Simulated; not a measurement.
# MgVBrClO (model structure) sheet: optical absorption, part 2 of 2

Aim: how much light one layer of MgVBrClO (model structure) absorbs, and at which energies. The structure is a model built here, which may or may not match a known phase.

DFT, PBE+U, plane-wave PAW, default files, scalar-relativistic, independent-particle optical response without local fields.

So far: The starting structure; Relaxation.

## Step 3: Ground state and bands

First the ground state: is it a metal or has it a gap?

This step: DFT, PBE+U, plane-wave PAW, default files, scalar-relativistic, ground state.

input.yaml

```yaml
crystal:
  lattice:
    - [4.320830265, 0.0, 0.0]
    - [0.0, 3.9467557044, 0.0]
    - [0.0, 0.0, 30.5659303531]
  atoms:
    - { symbol: Br, position: [0.4993136044, 0.5, 0.374396078] }
    - { symbol: V, position: [0.4995161888, 0.0, 0.3154218914], spin: 2.0 }
    - { symbol: Cl, position: [0.4995048208, 0.5, 0.2608767001] }
    - { symbol: Mg, position: [-0.0004413998, 0.5, 0.3112118829] }
    - { symbol: O, position: [-0.0005327242, 0.0, 0.3121007681] }
  periodic: [true, true, false]
magnetization:
  spin_polarized: true
kpoints:
  mp_grid: { grid: [6, 7, 1] }
  band_path:
    path:
      - [0.0, 0.0, 0.0]
      - [-0.5, 0.0, 0.0]
      - [-0.5, -0.5, 0.0]
      - [0.0, -0.5, 0.0]
      - [0.0, 0.0, 0.0]
      - [-0.5, -0.5, 0.0]
    npoints: 12
scf:
  occupations: { method: fermi_dirac, width: 0.05 }
  n_extra_bands: 9
hamiltonian:
  xc: pbe
  pseudopotentials: { kind: paw }
  hubbard: [{ species: V, l: d, u_eff: 3.25 }]
output:
  forces: true
  stress: true
  populations: true
  write_bands: true
  write_density: true
  write_potential: true
  elf: true
  volumetric_format: npy
```

Started as:

```
$ dft run input.yaml --threads 4 --pin off --max-ram 8192MiB --backend cpu --events-out ev --progress --plain --runs-dir out
```

Numbers of over 12 decimals in the logs are rounded to 6 here.

What it wrote:

```text
[...]
Crystal: 5 atoms, lattice volume = 521.249 Å³
Basis set: ecut = 420 eV, 10169 PW (Γ), exchange–correlation on 60×54×432 points (8 copies of the dense FFT grid, shifted against one another)
Bands: 31, of which v1, the nominal top of the filled ones, is band 22 counted from 1 (21 counted from 0)
Symmetry: 2 space group operations
[...]
k-points: 16 of 42 (time reversal used)
[...]
Starting moments: Σ|m| = 2 μB on 1 of 5 sites
[...]
SCF iter   1: F=—  HF=-9270.728197 eV  |F-HF|=—  |Δ(HF+E_count)|=         —  Δρ=2.54e-2 (↑2.54e-2 ↓2.06e-2)  dr2=1.01e1  dr2_m=7.07e-1  M=3.000 μB ∫|m|=3.206 μB  β_m=1.00  ethr=3.10e-3  ⟨swp⟩=18.5  Hψ=8412  notcnv=0  defer=15
[...]
SCF iter   8: F=—  HF=-9270.075879 eV  |F-HF|=—  |Δ(HF+E_count)|=   1.90e-2  Δρ=1.35e-4 (↑1.28e-4 ↓1.35e-4)  dr2=3.17e-5  dr2_m=7.64e-5  M=3.000 μB ∫|m|=3.157 μB  β_m=0.30  ethr=4.77e-7  ⟨swp⟩=3.0  Hψ=1931  notcnv=0  defer=95
[...]
spin-set hold released at iteration 8 (settled: charge residual and site-moment steps within their bounds): the magnetisation degrees of freedom join the quasi-Newton model from the next iteration; the mixer history was flushed
SCF iter   9: F=—  HF=-9270.085631 eV  |F-HF|=—  |Δ(HF+E_count)|=   9.75e-3  Δρ=1.57e-4 (↑1.57e-4 ↓9.08e-5)  dr2=2.47e-5  dr2_m=7.22e-5  M=3.000 μB ∫|m|=3.152 μB  β_m=0.65  ethr=7.36e-8  ⟨swp⟩=3.1  Hψ=1841  notcnv=0  defer=95
[...]
SCF iter  16: F=-9270.096067 eV  HF=-9270.096067 eV  |F-HF|=7.33e-10  |Δ(HF+E_count)|=   1.92e-8  Δρ=5.96e-7 (↑5.96e-7 ↓1.94e-7)  dr2=1.47e-9  dr2_m=5.91e-10  M=3.000 μB ∫|m|=3.134 μB  ethr=2.24e-11  ⟨swp⟩=9.7  Hψ=6781  notcnv=0
SCF 1 converged in 16 iterations: F = -9270.096067 eV  dr2 = 1.47e-9
[...]
WARN: The output density's exchange-correlation potential varies sharply where the density is thin. Do not read a vacuum level from v_tot or v_xc, or from such a field of the output density. On a cell that repeats whose density bears no net charge and no dipole along the vacuum's axis use v_es (v_loc + v_h of the components); under efield.dipole_correction with no amplitude use v_es + v_field, which holds any externa [...]
NSCF: frozen V_eff on 61 k-points
SCF converged after 16 iterations
an eigenvalue changed by more than its tolerance at an iteration that met the thresholds in force, so the SCF went on 1 time: the last check found none over its tolerance
Magnetization: 3.0000 μB (23.0000 up, 20.0000 down)
Absolute magnetization: 3.1339 μB (∫|ρ↑−ρ↓|, with the PAW one-centre terms)
[...]
Per-site moments (μB) at R_I (Å): [(-0.011000, 1.102509), (2.249236, 0.892067), (-0.00238149, 1.065645), (0.00215647, 0.814096), (0.031483, 0.814096)]
Free energy (F): -9270.096067 eV
[...]
Internal energy: -9270.096067 eV  (E = F + TS)
E sigma→0 (E₀):  -9270.096067 eV
Fermi energy:    -3.838596 eV
[...]
--- Forces (eV/Å), atoms counted from 1 ---
  atom   1  Br     0.00098760    -0.00000000    -0.01419202
  atom   2  V     -0.00124958     0.00000000    -0.01531621
  atom   3  Cl     0.00019275    -0.00000000     0.01939634
  atom   4  Mg    -0.00106747     0.00000000    -0.00387918
  atom   5  O      0.00114203    -0.00000000     0.01399985
  max |Σ_I F_I| component: 8.77e-6 eV/Å
--- 2D stress c σ (N/m, compression-positive) ---
        0.002272       0.000000       0.000000
        0.000000      -0.002354       0.000000
        0.000000       0.000000       0.000000
  P = ½ c Tr σ = -0.0000 N/m
--- Band table (eV; the first three rows and the last of 32) ---
  k-point 0 ↑: bands = [... 18 lower, -7.5392, -7.3267, -7.0836, -6.6990, -6.0877, -2.4983, -2.3399, -2.2919, ... 5 higher]
  k-point 1 ↑: bands = [... 18 lower, -7.7759, -7.1912, -6.8724, -6.5540, -6.1739, -2.4735, -2.3472, -2.0539, ... 5 higher]
  k-point 2 ↑: bands = [... 18 lower, -8.0984, -7.0399, -6.6496, -6.5455, -6.3528, -2.5440, -2.2472, -1.2701, ... 5 higher]
  k-point 15 ↓: bands = [... 18 lower, -7.8730, -7.4614, -1.0857, -1.0307, -0.9687, -0.2351, 0.0019, 0.2119, ... 5 higher]
  the weakly bound empty levels are not read free of the cell's end (hubbard_term)
Occupation matrices written to <dir>
--- Löwdin populations: 5 sites ---
  site symbol       q [e]    m [muB]
     0     Br      7.4169    -0.0202
     1      V     12.1000     2.9579
     2     Cl      7.5051    -0.0104
     3     Mg      8.4554     0.0008
     4      O      7.2264     0.0344
  spilling = 0.006888 (of n_electrons = 43.000000)
```

It took 51 s on 4 threads of Arm Neoverse V2, shared host; peak memory 1.8 GiB; 3.3 min of CPU time.

In the SCF lines HF is the Harris–Foulkes energy and dr2 the Hartree energy of the density residual, in eV; the loop may stop once dr2 is under the threshold and the program's other checks hold. Hψ counts applications of the Hamiltonian.

This step gave:

| Item | Value |
| --- | --- |
| free energy | -9270.0961 eV |
| Fermi energy | -3.839 eV |
| gap by band count | 2.565 eV |
| magnetization | 3.000 μB |
| absolute magnetization | 3.134 μB |
| site moments | -0.01100, 2.249, -0.002381, 0.002156, 0.03148 μB |
| electrons | 43 |
| symmetry operations | 2 |
| gap on the k-mesh | 2.565 eV |
| gap on the path | 2.553 eV |

There is a gap, 2.55 eV on the path, so no carriers' term is needed. The cell is left with forces up to 0.02 eV/Å after its relaxation.

Both spins together. Electronic bands along the path, in eV, zero at the Fermi level; v1 is the highest filled band, c1 the lowest empty one:

```csv
point,v4,v3,v2,v1,c1,c2,c3,c4
Γ,-3.40,-3.25,-2.86,-2.25,1.34,1.49,1.50,1.55
halfway,-3.05,-2.82,-2.37,-1.84,1.55,1.78,2.17,2.45
X,-2.94,-2.80,-1.77,-1.27,1.56,2.00,2.26,2.63
halfway,-3.24,-2.73,-1.84,-1.27,1.33,2.39,2.60,2.75
S,-3.68,-2.92,-1.88,-1.27,1.50,2.33,2.73,2.85
halfway,-3.35,-2.93,-2.31,-1.83,1.48,2.05,2.47,2.67
Y,-3.05,-2.92,-2.88,-2.48,1.47,1.61,2.19,2.59
halfway,-3.14,-2.85,-2.69,-2.48,1.28,1.57,2.25,2.29
Γ,-3.40,-3.25,-2.86,-2.25,1.34,1.49,1.50,1.55
halfway,-3.13,-2.76,-2.36,-1.83,1.31,2.11,2.55,2.56
S,-3.68,-2.92,-1.88,-1.27,1.50,2.33,2.73,2.85
```

Spin density in the ca plane at fractional y = 0.500, with atoms of Br and Cl and Mg within 0.2 Å of it.

Ten even steps from '0' (-1.47 × 1e-2 e/Å³) to '9' (1.85 × 1e-2 e/Å³), each cell a mean:
```
44444444444444444444444444444444444444444444
44444444444444444444444444444454444444444444
44444444444444444455543455433566544444444444
44444444444444444568742355422587644444444444
44444444444444444579710355410466544444444444
44444444444444444579500255410355544444444444
44444444444444444579831355421587644444444444
44444444444444444456643455433577544444444444
44444444444444444445444445434455544444444444
44444444444444444444444444444444444444444444
44444444444444444444444444444444444444444444
```
Atoms in or near the plane, at fractional coordinates: Br at (0.37, 0.50), Cl at (0.26, 0.50), Mg at (0.31, 0.00).

ELF in the ca plane at fractional y = 0.500, with atoms of Br and Cl and Mg within 0.2 Å of it. It is the smooth field of the valence electrons, not physical close to the nuclei.

Ten even steps from '0' (0.00) to '9' (0.89), each cell a mean:
```
00000000000000000000143420111000000000000000
00000000000000124553012102566642100000000000
00000000000001468898610037899986310000000000
00000000000013689999851158989998520000000000
00000000000014799868961268612898631000000000
00000000000014799737861268400698631000000000
00000000000013699989961268855998621000000000
00000000000012579999841148999987420000000000
00000000000001246776300015788864200000000000
00000000000000011221034310233321000000000000
00000000000000000000142420000000000000000000
```
Atoms in or near the plane, at fractional coordinates: Br at (0.37, 0.50), Cl at (0.26, 0.50), Mg at (0.31, 0.00).

## Step 4: Spectrum

With the density converged, the vertical transitions are summed over the zone.

This step: DFT, PBE+U, plane-wave PAW, default files, scalar-relativistic, independent-particle optical response without local fields.

input.yaml, the sections that differ from step 3:

```yaml
kpoints:
  mp_grid: { grid: [6, 7, 1] }
scf:
  occupations: { method: gaussian, width: 0.02 }
output:
  optics:
    e_range: [0, 12]
    de: 0.05
    sigma: 0.1
    nscf_kmesh: { grid: [10, 10, 1] }
    bands: { spectra_wanted_up_to: 12 }
# crystal, magnetization, hamiltonian: as in step 3
```

What it wrote:

```text
[...]
Crystal: 5 atoms, lattice volume = 521.249 Å³
Basis set: ecut = 420 eV, 10169 PW (Γ)
Bands: 28, of which v1, the nominal top of the filled ones, is band 22 counted from 1 (21 counted from 0)
Symmetry: 2 space group operations
[...]
k-points: 16 of 42 (time reversal used)
[...]
Starting moments: Σ|m| = 2 μB on 1 of 5 sites
[...]
SCF iter   1: F=—  HF=-9270.727168 eV  |F-HF|=—  |Δ(HF+E_count)|=         —  Δρ=2.54e-2 (↑2.54e-2 ↓2.06e-2)  dr2=1.01e1  dr2_m=7.13e-1  M=3.000 μB ∫|m|=3.208 μB  β_m=1.00  ethr=3.10e-3  ⟨swp⟩=19.4  Hψ=7248  notcnv=0
[...]
SCF iter  18: F=-9270.096818 eV  HF=-9270.096818 eV  |F-HF|=2.91e-11  |Δ(HF+E_count)|=  3.09e-11  Δρ=3.10e-8 (↑3.10e-8 ↓1.82e-8)  dr2=3.35e-12  dr2_m=2.33e-12  M=3.000 μB ∫|m|=3.134 μB  ethr=1.00e-12  ⟨swp⟩=17.5  Hψ=4940  notcnv=0
SCF 1 converged in 18 iterations: F = -9270.096818 eV  dr2 = 3.35e-12
[...]
output.optics: what the bands over the 84 summed would add to eps1, eps2 and the energy-loss function is held between a lower and an upper bound (8 Lanczos steps). eps1, eps2 and their loss function (loss_summed_bands) are given on every row as the summed bands alone make them. Along an axis, on a row where the two bounds hold the loss function to about 1 % of the greater of itself and 0.5 % of |1/eps|, its cell (loss_completed) is given, with the completed eps1 and eps2 that it is formed of (a cell that is left empty reads nan in the table and null in the record). The two bounds hold it so along every axis on all 241 rows up to 12.000 eV. [rest of the remark cut]
SCF converged after 18 iterations
Magnetization: 3.0000 μB (23.0000 up, 20.0000 down)
Absolute magnetization: 3.1339 μB (∫|ρ↑−ρ↓|, with the PAW one-centre terms)
[...]
Per-site moments (μB) at R_I (Å): [(-0.011002, 1.102509), (2.249264, 0.892067), (-0.00238303, 1.065645), (0.00215635, 0.814096), (0.031493, 0.814096)]
Free energy (F): -9270.096818 eV
[...]
Internal energy: -9270.096818 eV  (E = F + TS)
E sigma→0 (E₀):  -9270.096818 eV
Fermi energy:    -3.826656 eV
[...]
--- Band table (eV; the first three rows and the last of 32) ---
  k-point 0 ↑: bands = [... 18 lower, -7.5391, -7.3265, -7.0836, -6.6991, -6.0877, -2.4978, -2.3392, -2.2920, ... 2 higher]
  k-point 1 ↑: bands = [... 18 lower, -7.7758, -7.1910, -6.8725, -6.5540, -6.1740, -2.4737, -2.3462, -2.0536, ... 2 higher]
  k-point 2 ↑: bands = [... 18 lower, -8.0983, -7.0397, -6.6496, -6.5455, -6.3529, -2.5442, -2.2462, -1.2699, ... 2 higher]
  k-point 15 ↓: bands = [... 18 lower, -7.8728, -7.4612, -1.0855, -1.0308, -0.9686, -0.2350, 0.0022, 0.2120, ... 2 higher]
  the weakly bound empty levels are not read free of the cell's end (hubbard_term)
Occupation matrices written to <dir>
```

Wall time 4.5 min (4 threads); peak memory 3.3 GiB.

Read-outs, printed or worked out from the files:

| Item | Value |
| --- | --- |
| site moments | -0.01100, 2.249, -0.002383, 0.002156, 0.03149 μB |
| static polarisability along x | 1.300 Å |
| onset (0.5 % absorbance, or the direct gap if higher) | 4.484 eV |
| strongest absorbance peak | 11.07 eV |
| peak absorbance | 13.29 % |
| least direct gap on the mesh | 2.619 eV |
| bands summed | 84 |
| spectra valid up to | 17.16 eV |
| program's estimate of the k-sum error in Im epsilon | 0.05 % |
| electrons in the f-sum | 22.11 |

The absorbance of the free sheet has structure finer than the step of the table below, so its rows give means over 0.25 eV, whole bins alone (the curve runs from 0 to 12 eV). Peaks (eV: height): E ∥ x 6.400: 11.0, 8.150: 11.5, 8.800: 11.6, 9.850: 11.6, 11.050: 13.3; E ∥ y 5.950: 8.63, 7.100: 12.7, 8.200: 13.8, 11.200: 12.0.

Table of absorbance of the free sheet by photon energy; means over each step:

```csv
photon energy (eV),E ∥ x (%),E ∥ y (%)
2.25,0,0
2.50,0.00645,0.00112
2.75,0.0269,0.0173
3.00,0.0111,0.0387
3.25,0.0249,0.0550
3.50,0.0998,0.0685
3.75,0.323,0.0618
4.00,0.378,0.119
4.25,0.278,0.718
4.50,0.459,1.40
4.75,0.313,1.52
5.00,1.24,1.50
5.25,3.14,1.26
5.50,3.93,2.52
5.75,4.28,6.60
6.00,6.29,7.98
6.25,9.00,6.40
6.50,9.88,6.25
6.75,7.81,7.49
7.00,6.71,11.9
7.25,6.48,10.8
7.50,6.90,9.04
7.75,8.63,10.1
8.00,10.0,12.0
8.25,10.6,12.7
8.50,8.93,10.4
8.75,10.7,10.5
9.00,10.1,9.65
9.25,9.48,9.03
9.50,9.97,8.81
9.75,10.7,8.18
10.00,10.5,8.83
10.25,10.0,9.33
10.50,10.2,8.91
10.75,11.1,10.6
11.00,12.6,11.7
11.25,11.6,11.6
11.50,9.41,10.2
11.75,9.24,9.66
```

The Im polarisability per area has structure finer than the step of the table below, so its rows give means over 0.25 eV, whole bins alone (the curve runs from 0 to 12 eV). Peaks (eV: height): E ∥ x 6.400: 3.05, 8.150: 2.52, 8.800: 2.36, 11.050: 2.18; E ∥ y 5.950: 2.50, 7.100: 3.25, 8.200: 3.10, 10.950: 1.93.

Table of Im polarisability per area by photon energy; means over each step:

```csv
photon energy (eV),E ∥ x (Å),E ∥ y (Å)
2.25,0,0
2.50,0.00392,6.8e-4
2.75,0.0154,0.00975
3.00,0.00588,0.0202
3.25,0.0119,0.0266
3.50,0.0443,0.0308
3.75,0.136,0.0259
4.00,0.149,0.0465
4.25,0.104,0.265
4.50,0.161,0.496
4.75,0.104,0.512
5.00,0.393,0.478
5.25,0.972,0.381
5.50,1.17,0.741
5.75,1.22,1.94
6.00,1.76,2.28
6.25,2.50,1.72
6.50,2.66,1.61
6.75,1.98,1.89
7.00,1.62,3.04
7.25,1.50,2.65
7.50,1.56,2.09
7.75,1.92,2.29
8.00,2.19,2.70
8.25,2.27,2.78
8.50,1.82,2.16
8.75,2.16,2.12
9.00,1.98,1.87
9.25,1.78,1.69
9.50,1.84,1.60
9.75,1.94,1.44
10.00,1.85,1.52
10.25,1.71,1.58
10.50,1.71,1.47
10.75,1.84,1.73
11.00,2.08,1.91
11.25,1.85,1.85
11.50,1.42,1.55
11.75,1.36,1.43
```

Re polarisability per area against photon energy:

```csv
photon energy (eV),E ∥ x (Å),E ∥ y (Å)
0.00,1.30,1.34
0.25,1.30,1.34
0.50,1.31,1.35
0.75,1.31,1.36
1.00,1.32,1.37
1.25,1.33,1.38
1.50,1.35,1.39
1.75,1.37,1.42
2.00,1.39,1.44
2.25,1.42,1.47
2.50,1.46,1.51
2.75,1.49,1.56
3.00,1.54,1.60
3.25,1.61,1.66
3.50,1.71,1.72
3.75,1.74,1.82
4.00,1.79,1.98
4.25,1.81,2.28
4.50,2.02,2.08
4.75,2.19,2.09
5.00,2.71,2.12
5.25,2.58,2.40
5.50,2.40,3.07
5.75,2.45,2.87
6.00,2.63,1.84
6.25,2.47,1.61
6.50,1.02,1.92
6.75,0.605,2.34
7.00,0.951,1.95
7.25,1.12,0.569
7.50,1.27,1.07
7.75,1.44,1.14
8.00,1.15,0.847
8.25,0.463,-0.0566
8.50,0.569,0.0732
8.75,0.816,-0.127
9.00,0.126,-0.274
9.25,0.337,-4.6e-4
9.50,0.286,-0.166
9.75,0.385,-0.0128
10.00,-0.0680,0.117
10.25,0.0567,-0.00718
10.50,0.0988,0.0608
10.75,0.119,0.186
11.00,-0.0468,-0.132
11.25,-0.705,-0.448
11.50,-0.517,-0.575
11.75,-0.444,-0.404
12.00,-0.428,-0.531
```

## Step 5: Outcome

```
gap on the path                                       : 2.55 eV
static polarisability along x                         : 1.30 Å
onset (0.5 % absorbance, or the direct gap if higher) : 4.48 eV
strongest absorbance peak                             : 11.1 eV
peak absorbance                                       : 13.3 %
```

**Reading.** At this level (PBE+U, independent particles) the MgVBrClO sheet has a static in-plane polarisability of 1.30 Å and absorbs 0.0 % of green light at normal incidence (E ∥ x). The absorbance passes 0.5 % only at 4.48 eV, 1.86 eV above the least direct gap: the lowest transitions are weak or forbidden for this polarisation, or few states take part. In the base run the highest peak of the absorbance is 13.3 % of normally incident light, at 11.07 eV (E ∥ x, up to 12 eV). Excitons and phonon-assisted transitions are missing, and so are local fields. In the base run ε includes the program's bounded estimate of what the bands above those summed add. The magnetic state comes from one start and need not be the lowest. In the base run the cell is 30.6 Å high, and the in-plane polarisability is (ε − 1) times that height over 4π; a run in another cell uses its own height. Besides steps told in other documents, this task had 1 step that ran out of time; those not told in a step above aren't shown.

[Logs are printed without paths, hosts, clocks, repeated set-up lines and the standing remarks that a program may print on its own settings, such as how far it seeks lower states.]

[Hosts, paths, dates, database ids (printed as entryN), source tags and the programs' standing remarks are cut or masked in the printed files.]
